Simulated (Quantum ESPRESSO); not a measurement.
# BaO (Fm-3m): converging a phonon run, part 6 of 8

Aim: how the phonons of BaO (Fm-3m) move with one setting, and at what cost.

Quantum ESPRESSO 7.5; DFT LDA, scalar-relativistic, plane waves, PseudoDojo norm-conserving pseudopotentials.

So far. Step 39 (Linear response at Γ, ecutrho 672 Ry): The highest optical mode without the LO-TO term lies at 97.9 cm⁻¹, -0.0 from the run before. Step 41 (Zone-centre response, ecutrho 840 Ry): The highest optical mode without the LO-TO term lies at 97.9 cm⁻¹, +0.0 from the run before. The relaxed cell has a = 5.452 Å (conventional setting).

The database entry behind the starting cell differs from later determinations by our own check (about 0.7 % short), so it need not match the best structure at ambient conditions.

### 43. Zone-centre response, ecutrho 1008 Ry

It starts from a fresh copy of the ground state of step 42.

ph.in

```
phonons
&inputph
   prefix = 'x'
   outdir = './tmp'
   fildyn = 's.dyn'
   tr2_ph = 1.0d-18
   epsil = .true.
/
0.000000000000 0.000000000000 0.000000000000
```

The run is started by

```
$ OMP_NUM_THREADS=1 mpirun -n 8 ph.x -nk 8 -in ph.in > ph.out
```

Output:

```text
[banners, grids, parts of the stress and lines that vanish by symmetry left out]
[banner, memory and clock lines left out]
Program PHONON v.7.5

[...]
Exchange-correlation= PW
                           (   1   4   0   0   0   0   0)
[...]
kinetic-energy cut-off    =      84.0000  Ry
     charge density cut-off    =    1008.0000  Ry
     convergence threshold     =      1.0E-18
[...]
Exchange-correlation= PW
                           (   1   4   0   0   0   0   0)
[...]
q = (   0.0000000   0.0000000   0.0000000 )
     49 Sym.Ops. (with q -> -q+G )
     G cutoff = 2710.1723  ( 147877 G-vectors)     FFT grid: ( 75, 75, 75)
     G cutoff =  903.3908  (  28475 G-vectors)  smooth grid: ( 45, 45, 45)
     number of k points=    72
[...]
Mode symmetry, O_h (m-3m)  point group:
[...]
Dielectric constant
[...]
End of electric fields calculation
          Dielectric constant in cartesian axis
[...]
Ey  (        0.00000        2.79628       -0.00000 )
      Ez  (       -0.00000       -0.00000        2.79628 )
           atom    2  O     Mean Z*:       -2.79645
      Ex  (       -2.79645       -0.00000       -0.00000 )
      Ey  (       -0.00000       -2.79645        0.00000 )
      Ez  (       -0.00000        0.00000       -2.79645 )
          Effective charges Sum: Mean:       -0.00016
[...]
Effective charges (d Force / dE) in cartesian axis with asr applied:
           atom    1  Ba    Mean Z*:        2.79637
[...]
atom    2  O     Mean Z*:       -2.79637
[...]
q = (    0.000000000   0.000000000   0.000000000 )
[...]
freq (    1) =       0.054316 [THz] =       1.811789 [cm-1]
     freq (    2) =       0.054316 [THz] =       1.811789 [cm-1]
     freq (    3) =       0.054316 [THz] =       1.811789 [cm-1]
     freq (    4) =       2.935438 [THz] =      97.915670 [cm-1]
     freq (    5) =       2.935438 [THz] =      97.915670 [cm-1]
     freq (    6) =       2.935438 [THz] =      97.915670 [cm-1]
[...]
Mode symmetry, O_h (m-3m)  point group:
     freq (   1-   3) =          1.8  [cm-1]   --> T_1u G_15  G_4- I
     freq (   4-   6) =         97.9  [cm-1]   --> T_1u G_15  G_4- I
```

Run time: 3.3 min. Hardware: 8 MPI ranks of Intel Xeon at 2.70GHz, shared host; 26 min of CPU time.

The highest optical mode without the LO-TO term lies at 97.9 cm⁻¹, +0.0 from the run before.

### 44. The series together: ecutrho/ecutwfc

No sum rule. Series, by row:

| ecutrho/ecutwfc | mode 1 (cm⁻¹) | mode 2 (cm⁻¹) | mode 3 (cm⁻¹) | mode 4 (cm⁻¹) | mode 5 (cm⁻¹) | mode 6 (cm⁻¹) | mean ε∞ | pressure (GPa) | CPU time (s) |
| --- | --- | --- | --- | --- | --- | --- | --- | --- | --- |
| 4 | 0.83 | 0.83 | 0.83 | 97.92 | 97.92 | 97.92 | 4.329 | -0.01 | 1361 |
| 6 | 0.89 | 0.89 | 0.89 | 97.93 | 97.93 | 97.93 | 4.329 | -0.01 | 1945 |
| 8 | 1.81 | 1.81 | 1.81 | 97.92 | 97.92 | 97.92 | 4.329 | -0.01 | 1945 |
| 10 | 1.81 | 1.81 | 1.81 | 97.92 | 97.92 | 97.92 | 4.329 | -0.01 | 1716 |
| 12 | 1.81 | 1.81 | 1.81 | 97.92 | 97.92 | 97.92 | 4.329 | -0.01 | 1676 |

Shifts of the modes along the series. Table of frequency less that of the tightest run, optical mode 1 by ecutrho/ecutwfc:

| ecutrho/ecutwfc | frequency less that of the tightest run, optical mode 1 (cm⁻¹) |
| --- | --- |
| 4.00 | 0 |
| 6.00 | 0.01 |
| 8.00 | 0 |
| 10.00 | 0 |
| 12.00 | 0 |

The optical modes lie up to 0.0 cm⁻¹ from the reference run of the series, and 0.00 cm⁻¹ in the run next to it. These are the frequencies of ph.x before the sum rule.

### 45. Self-consistent run for the response, conv_thr 0.0001 Ry

scf.in

```
&control
   calculation = 'scf'
   prefix = 'x'
   outdir = './tmp'
   pseudo_dir = './pseudo'
   tprnfor = .true.
   tstress = .true.
/
&system
   ibrav = 2
   celldm(1) = 10.30262882
   nat = 2
   ntyp = 2
   ecutwfc = 84.0
   occupations = 'fixed'
   nbnd = 10
/
&electrons
   conv_thr = 1.0d-04
   mixing_beta = 0.7
   electron_maxstep = 100
/
ATOMIC_SPECIES
 Ba    137.3270  Ba.upf
 O      15.9990  O.upf
ATOMIC_POSITIONS crystal
 Ba     0.000000000   0.000000000   0.000000000
 O      0.500000000   0.500000000   0.500000000
K_POINTS automatic
 12 12 12 0 0 0
```

The run is started by

```
$ OMP_NUM_THREADS=1 mpirun -n 8 pw.x -nk 8 -in scf.in > scf.out
```

Output:

```text
[banners, grids, parts of the stress and lines that vanish by symmetry left out]
[banner, memory and clock lines left out]
Program PWSCF v.7.5

[...]
kinetic-energy cutoff     =      84.0000  Ry
     charge density cutoff     =     336.0000  Ry
     scf convergence threshold =      1.0E-04
[...]
Exchange-correlation= SLA  PW   NOGX NOGC
                           (   1   4   0   0   0   0   0)
[...]
48 Sym. Ops., with inversion, found
[...]
number of k points=    72
[...]
End of self-consistent calculation
[...]
highest occupied, lowest unoccupied level (ev):     8.9691   10.6508
!    total energy              =     -89.57543690 Ry
[...]
convergence has been achieved in   7 iterations
[...]
atom    1 type  1   force =    -0.00000000   -0.00000000    0.00000000
     atom    2 type  2   force =     0.00000000    0.00000000    0.00000000
     Total force =     0.000000     Total SCF correction =     0.000000
[...]
total   stress  (Ry/bohr**3)                   (kbar)     P=       -3.99
[...]
XML data file, charge density, pseudopotentials, collected wavefunctions
```

The job ended after 6.7 s (8 MPI ranks; 51 s of CPU time).

### 46. Linear response at Γ, conv_thr 0.0001 Ry

A loose ground state leaves noise in the wavefunctions that the response inherits.

It starts from a fresh copy of the ground state of step 45.

ph.in is that of step 43.

The run is started by

```
$ OMP_NUM_THREADS=1 mpirun -n 8 ph.x -nk 8 -in ph.in > ph.out
```

Output:

```text
[banners, grids, parts of the stress and lines that vanish by symmetry left out]
[banner, memory and clock lines left out]
Program PHONON v.7.5

[...]
Exchange-correlation= PW
                           (   1   4   0   0   0   0   0)
[...]
kinetic-energy cut-off    =      84.0000  Ry
     charge density cut-off    =     336.0000  Ry
     convergence threshold     =      1.0E-18
[...]
Exchange-correlation= PW
                           (   1   4   0   0   0   0   0)
[...]
q = (   0.0000000   0.0000000   0.0000000 )
     49 Sym.Ops. (with q -> -q+G )
     G cutoff =  903.3908  (  28475 G-vectors)     FFT grid: ( 45, 45, 45)
     number of k points=    72
[...]
Mode symmetry, O_h (m-3m)  point group:
[...]
Dielectric constant
[...]
End of electric fields calculation
          Dielectric constant in cartesian axis
          (       4.351974106       0.000000000       0.000000000 )
[...]
Ey  (        0.00000        2.80428       -0.00000 )
      Ez  (        0.00000       -0.00000        2.80428 )
           atom    2  O     Mean Z*:       -2.82529
      Ex  (       -2.82529        0.00000        0.00000 )
      Ey  (        0.00000       -2.82529        0.00000 )
      Ez  (        0.00000       -0.00000       -2.82529 )
          Effective charges Sum: Mean:       -0.02101
[...]
Effective charges (d Force / dE) in cartesian axis with asr applied:
           atom    1  Ba    Mean Z*:        2.81479
[...]
atom    2  O     Mean Z*:       -2.81479
[...]
q = (    0.000000000   0.000000000   0.000000000 )
[...]
freq (    1) =      -8.711391 [THz] =    -290.580738 [cm-1]
     freq (    2) =      -8.711391 [THz] =    -290.580738 [cm-1]
     freq (    3) =      -8.711391 [THz] =    -290.580738 [cm-1]
     freq (    4) =       1.358841 [THz] =      45.326059 [cm-1]
     freq (    5) =       1.358841 [THz] =      45.326059 [cm-1]
     freq (    6) =       1.358841 [THz] =      45.326059 [cm-1]
[...]
Mode symmetry, O_h (m-3m)  point group:
     freq (   1-   3) =       -290.6  [cm-1]   --> T_1u G_15  G_4- I
     freq (   4-   6) =         45.3  [cm-1]   --> T_1u G_15  G_4- I
```

Wall time 2.5 min (8 MPI ranks); 20 min of CPU time.

### 47. Self-consistent run for the response, conv_thr 1e-06 Ry

Edit scf.in of step 45 so:

```diff
@@ -18,3 +18,3 @@
 &electrons
-   conv_thr = 1.0d-04
+   conv_thr = 1.0d-06
    mixing_beta = 0.7
```

The run is started by

```
$ OMP_NUM_THREADS=1 mpirun -n 8 pw.x -nk 8 -in scf.in > scf.out
```

Output:

```text
[banners, grids, parts of the stress and lines that vanish by symmetry left out]
[banner, memory and clock lines left out]
Program PWSCF v.7.5

[...]
kinetic-energy cutoff     =      84.0000  Ry
     charge density cutoff     =     336.0000  Ry
     scf convergence threshold =      1.0E-06
[...]
Exchange-correlation= SLA  PW   NOGX NOGC
                           (   1   4   0   0   0   0   0)
[...]
48 Sym. Ops., with inversion, found
[...]
number of k points=    72
[...]
End of self-consistent calculation
[...]
highest occupied, lowest unoccupied level (ev):     8.9564   10.6522
!    total energy              =     -89.57546154 Ry
[...]
convergence has been achieved in  10 iterations
[...]
atom    1 type  1   force =     0.00000000    0.00000000    0.00000000
     atom    2 type  2   force =     0.00000000    0.00000000    0.00000000
     Total force =     0.000000     Total SCF correction =     0.000000
[...]
total   stress  (Ry/bohr**3)                   (kbar)     P=       -0.29
[...]
XML data file, charge density, pseudopotentials, collected wavefunctions
```

Wall time 7.8 s (8 MPI ranks).

### 48. Linear response at Γ, conv_thr 1e-06 Ry

It starts from a fresh copy of the ground state of step 47.

ph.in is that of step 46.

The run is started by

```
$ OMP_NUM_THREADS=1 mpirun -n 8 ph.x -nk 8 -in ph.in > ph.out
```

Output:

```text
[banners, grids, parts of the stress and lines that vanish by symmetry left out]
[banner, memory and clock lines left out]
Program PHONON v.7.5

[...]
Exchange-correlation= PW
                           (   1   4   0   0   0   0   0)
[...]
kinetic-energy cut-off    =      84.0000  Ry
     charge density cut-off    =     336.0000  Ry
     convergence threshold     =      1.0E-18
[...]
Exchange-correlation= PW
                           (   1   4   0   0   0   0   0)
[...]
q = (   0.0000000   0.0000000   0.0000000 )
     49 Sym.Ops. (with q -> -q+G )
     G cutoff =  903.3908  (  28475 G-vectors)     FFT grid: ( 45, 45, 45)
     number of k points=    72
[...]
Mode symmetry, O_h (m-3m)  point group:
[...]
Dielectric constant
[...]
End of electric fields calculation
          Dielectric constant in cartesian axis
          (       4.330970827       0.000000000       0.000000000 )
[...]
Ey  (       -0.00000        2.79705        0.00000 )
      Ez  (        0.00000        0.00000        2.79705 )
           atom    2  O     Mean Z*:       -2.79937
      Ex  (       -2.79937       -0.00000       -0.00000 )
      Ey  (       -0.00000       -2.79937        0.00000 )
      Ez  (       -0.00000        0.00000       -2.79937 )
          Effective charges Sum: Mean:       -0.00232
[...]
Effective charges (d Force / dE) in cartesian axis with asr applied:
           atom    1  Ba    Mean Z*:        2.79821
[...]
atom    2  O     Mean Z*:       -2.79821
[...]
q = (    0.000000000   0.000000000   0.000000000 )
[...]
freq (    1) =      -0.964554 [THz] =     -32.174044 [cm-1]
     freq (    2) =      -0.964554 [THz] =     -32.174044 [cm-1]
     freq (    3) =      -0.964554 [THz] =     -32.174044 [cm-1]
     freq (    4) =       2.139822 [THz] =      71.376780 [cm-1]
     freq (    5) =       2.139822 [THz] =      71.376780 [cm-1]
     freq (    6) =       2.139822 [THz] =      71.376780 [cm-1]
[...]
Mode symmetry, O_h (m-3m)  point group:
     freq (   1-   3) =        -32.2  [cm-1]   --> T_1u G_15  G_4- I
     freq (   4-   6) =         71.4  [cm-1]   --> T_1u G_15  G_4- I
```

The job ended after 2.9 min (8 MPI ranks; 23 min of CPU time).

### 49. Self-consistent run for the response, conv_thr 1e-08 Ry

Edit scf.in of step 47 so:

```diff
@@ -18,3 +18,3 @@
 &electrons
-   conv_thr = 1.0d-06
+   conv_thr = 1.0d-08
    mixing_beta = 0.7
```

The run is started by

```
$ OMP_NUM_THREADS=1 mpirun -n 8 pw.x -nk 8 -in scf.in > scf.out
```

Output:

```text
[banners, grids, parts of the stress and lines that vanish by symmetry left out]
[banner, memory and clock lines left out]
Program PWSCF v.7.5

[...]
kinetic-energy cutoff     =      84.0000  Ry
     charge density cutoff     =     336.0000  Ry
     scf convergence threshold =      1.0E-08
[...]
Exchange-correlation= SLA  PW   NOGX NOGC
                           (   1   4   0   0   0   0   0)
[...]
48 Sym. Ops., with inversion, found
[...]
number of k points=    72
[...]
End of self-consistent calculation
[...]
highest occupied, lowest unoccupied level (ev):     8.9547   10.6523
!    total energy              =     -89.57546164 Ry
[...]
convergence has been achieved in  12 iterations
[...]
atom    1 type  1   force =    -0.00000000   -0.00000000   -0.00000000
     atom    2 type  2   force =     0.00000000    0.00000000    0.00000000
     Total force =     0.000000     Total SCF correction =     0.000000
[...]
total   stress  (Ry/bohr**3)                   (kbar)     P=       -0.03
[...]
XML data file, charge density, pseudopotentials, collected wavefunctions
```

Wall time 14 s (8 MPI ranks); 1.9 min of CPU time.

### 50. Zone-centre response, conv_thr 1e-08 Ry

It starts from a fresh copy of the ground state of step 49.

ph.in is that of step 48.

The run is started by

```
$ OMP_NUM_THREADS=1 mpirun -n 8 ph.x -nk 8 -in ph.in > ph.out
```

Output:

```text
[banners, grids, parts of the stress and lines that vanish by symmetry left out]
[banner, memory and clock lines left out]
Program PHONON v.7.5

[...]
Exchange-correlation= PW
                           (   1   4   0   0   0   0   0)
[...]
kinetic-energy cut-off    =      84.0000  Ry
     charge density cut-off    =     336.0000  Ry
     convergence threshold     =      1.0E-18
[...]
Exchange-correlation= PW
                           (   1   4   0   0   0   0   0)
[...]
q = (   0.0000000   0.0000000   0.0000000 )
     49 Sym.Ops. (with q -> -q+G )
     G cutoff =  903.3908  (  28475 G-vectors)     FFT grid: ( 45, 45, 45)
     number of k points=    72
[...]
Mode symmetry, O_h (m-3m)  point group:
[...]
Dielectric constant
[...]
End of electric fields calculation
          Dielectric constant in cartesian axis
          (       4.328276290       0.000000000       0.000000000 )
[...]
Ey  (       -0.00000        2.79620        0.00000 )
      Ez  (        0.00000        0.00000        2.79620 )
           atom    2  O     Mean Z*:       -2.79616
      Ex  (       -2.79616        0.00000       -0.00000 )
      Ey  (        0.00000       -2.79616       -0.00000 )
      Ez  (       -0.00000       -0.00000       -2.79616 )
          Effective charges Sum: Mean:        0.00004
[...]
Effective charges (d Force / dE) in cartesian axis with asr applied:
           atom    1  Ba    Mean Z*:        2.79618
[...]
atom    2  O     Mean Z*:       -2.79618
[...]
q = (    0.000000000   0.000000000   0.000000000 )
[...]
freq (    1) =       0.315069 [THz] =      10.509555 [cm-1]
     freq (    2) =       0.315069 [THz] =      10.509555 [cm-1]
     freq (    3) =       0.315069 [THz] =      10.509555 [cm-1]
     freq (    4) =       3.114433 [THz] =     103.886306 [cm-1]
     freq (    5) =       3.114433 [THz] =     103.886306 [cm-1]
     freq (    6) =       3.114433 [THz] =     103.886306 [cm-1]
[...]
Mode symmetry, O_h (m-3m)  point group:
     freq (   1-   3) =         10.5  [cm-1]   --> T_1u G_15  G_4- I
     freq (   4-   6) =        103.9  [cm-1]   --> T_1u G_15  G_4- I
```

Wall time 3.8 min (8 MPI ranks).

### 51. Self-consistent run for the response, conv_thr 1e-10 Ry

Edit scf.in of step 49 so:

```diff
@@ -18,3 +18,3 @@
 &electrons
-   conv_thr = 1.0d-08
+   conv_thr = 1.0d-10
    mixing_beta = 0.7
```

The run is started by

```
$ OMP_NUM_THREADS=1 mpirun -n 8 pw.x -nk 8 -in scf.in > scf.out
```

Output:

```text
[banners, grids, parts of the stress and lines that vanish by symmetry left out]
[banner, memory and clock lines left out]
Program PWSCF v.7.5

[...]
kinetic-energy cutoff     =      84.0000  Ry
     charge density cutoff     =     336.0000  Ry
     scf convergence threshold =      1.0E-10
[...]
Exchange-correlation= SLA  PW   NOGX NOGC
                           (   1   4   0   0   0   0   0)
[...]
48 Sym. Ops., with inversion, found
[...]
number of k points=    72
[...]
End of self-consistent calculation
[...]
highest occupied, lowest unoccupied level (ev):     8.9548   10.6523
!    total energy              =     -89.57546165 Ry
[...]
convergence has been achieved in  16 iterations
[...]
atom    1 type  1   force =     0.00000000    0.00000000    0.00000000
     atom    2 type  2   force =     0.00000000    0.00000000    0.00000000
     Total force =     0.000000     Total SCF correction =     0.000000
[...]
total   stress  (Ry/bohr**3)                   (kbar)     P=       -0.09
[...]
XML data file, charge density, pseudopotentials, collected wavefunctions
```

It took 21 s on 8 MPI ranks.

### 52. Linear response at Γ, conv_thr 1e-10 Ry

It starts from a fresh copy of the ground state of step 51.

ph.in is that of step 50.

The run is started by

```
$ OMP_NUM_THREADS=1 mpirun -n 8 ph.x -nk 8 -in ph.in > ph.out
```

Output:

```text
[banners, grids, parts of the stress and lines that vanish by symmetry left out]
[banner, memory and clock lines left out]
Program PHONON v.7.5

[...]
Exchange-correlation= PW
                           (   1   4   0   0   0   0   0)
[...]
kinetic-energy cut-off    =      84.0000  Ry
     charge density cut-off    =     336.0000  Ry
     convergence threshold     =      1.0E-18
[...]
Exchange-correlation= PW
                           (   1   4   0   0   0   0   0)
[...]
q = (   0.0000000   0.0000000   0.0000000 )
     49 Sym.Ops. (with q -> -q+G )
     G cutoff =  903.3908  (  28475 G-vectors)     FFT grid: ( 45, 45, 45)
     number of k points=    72
[...]
Mode symmetry, O_h (m-3m)  point group:
[...]
Dielectric constant
[...]
End of electric fields calculation
          Dielectric constant in cartesian axis
          (       4.328514622      -0.000000000       0.000000000 )
[...]
Ey  (        0.00000        2.79629       -0.00000 )
      Ez  (        0.00000        0.00000        2.79629 )
           atom    2  O     Mean Z*:       -2.79645
      Ex  (       -2.79645        0.00000       -0.00000 )
      Ey  (       -0.00000       -2.79645        0.00000 )
      Ez  (       -0.00000        0.00000       -2.79645 )
          Effective charges Sum: Mean:       -0.00017
[...]
Effective charges (d Force / dE) in cartesian axis with asr applied:
           atom    1  Ba    Mean Z*:        2.79637
[...]
atom    2  O     Mean Z*:       -2.79637
[...]
q = (    0.000000000   0.000000000   0.000000000 )
[...]
freq (    1) =      -0.050924 [THz] =      -1.698653 [cm-1]
     freq (    2) =      -0.050924 [THz] =      -1.698653 [cm-1]
     freq (    3) =      -0.050924 [THz] =      -1.698653 [cm-1]
     freq (    4) =       2.930552 [THz] =      97.752706 [cm-1]
     freq (    5) =       2.930552 [THz] =      97.752706 [cm-1]
     freq (    6) =       2.930552 [THz] =      97.752706 [cm-1]
[...]
Mode symmetry, O_h (m-3m)  point group:
     freq (   1-   3) =         -1.7  [cm-1]   --> T_1u G_15  G_4- I
     freq (   4-   6) =         97.8  [cm-1]   --> T_1u G_15  G_4- I
```

The job ended after 4.6 min (8 MPI ranks).

The highest optical mode without the LO-TO term lies at 97.8 cm⁻¹, -6.1 from the run before; 24 response iterations.

### 53. Self-consistent run for the response, conv_thr 1e-12 Ry

Edit scf.in of step 51 so:

```diff
@@ -18,3 +18,3 @@
 &electrons
-   conv_thr = 1.0d-10
+   conv_thr = 1.0d-12
    mixing_beta = 0.7
```

The run is started by

```
$ OMP_NUM_THREADS=1 mpirun -n 8 pw.x -nk 8 -in scf.in > scf.out
```

Output:

```text
[banners, grids, parts of the stress and lines that vanish by symmetry left out]
[banner, memory and clock lines left out]
Program PWSCF v.7.5

[...]
kinetic-energy cutoff     =      84.0000  Ry
     charge density cutoff     =     336.0000  Ry
     scf convergence threshold =      1.0E-12
[...]
Exchange-correlation= SLA  PW   NOGX NOGC
                           (   1   4   0   0   0   0   0)
[...]
48 Sym. Ops., with inversion, found
[...]
number of k points=    72
[...]
End of self-consistent calculation
[...]
highest occupied, lowest unoccupied level (ev):     8.9548   10.6523
!    total energy              =     -89.57546165 Ry
[...]
convergence has been achieved in  18 iterations
[...]
atom    1 type  1   force =     0.00000000    0.00000000    0.00000000
     atom    2 type  2   force =     0.00000000    0.00000000   -0.00000000
     Total force =     0.000000     Total SCF correction =     0.000000
[...]
total   stress  (Ry/bohr**3)                   (kbar)     P=       -0.09
[...]
XML data file, charge density, pseudopotentials, collected wavefunctions
```

It took 19 s on 8 MPI ranks; 2.5 min of CPU time.

[end of part 6 of 8]

[Host names and launcher messages were left out of these logs when they were recorded.]

[Logs are printed without paths, hosts, clocks, repeated set-up lines and the standing remarks that a program may print on its own settings, such as how far it seeks lower states.]

[Hosts, paths, dates, database ids (printed as entryN), source tags and the programs' standing remarks are cut or masked in the printed files.]
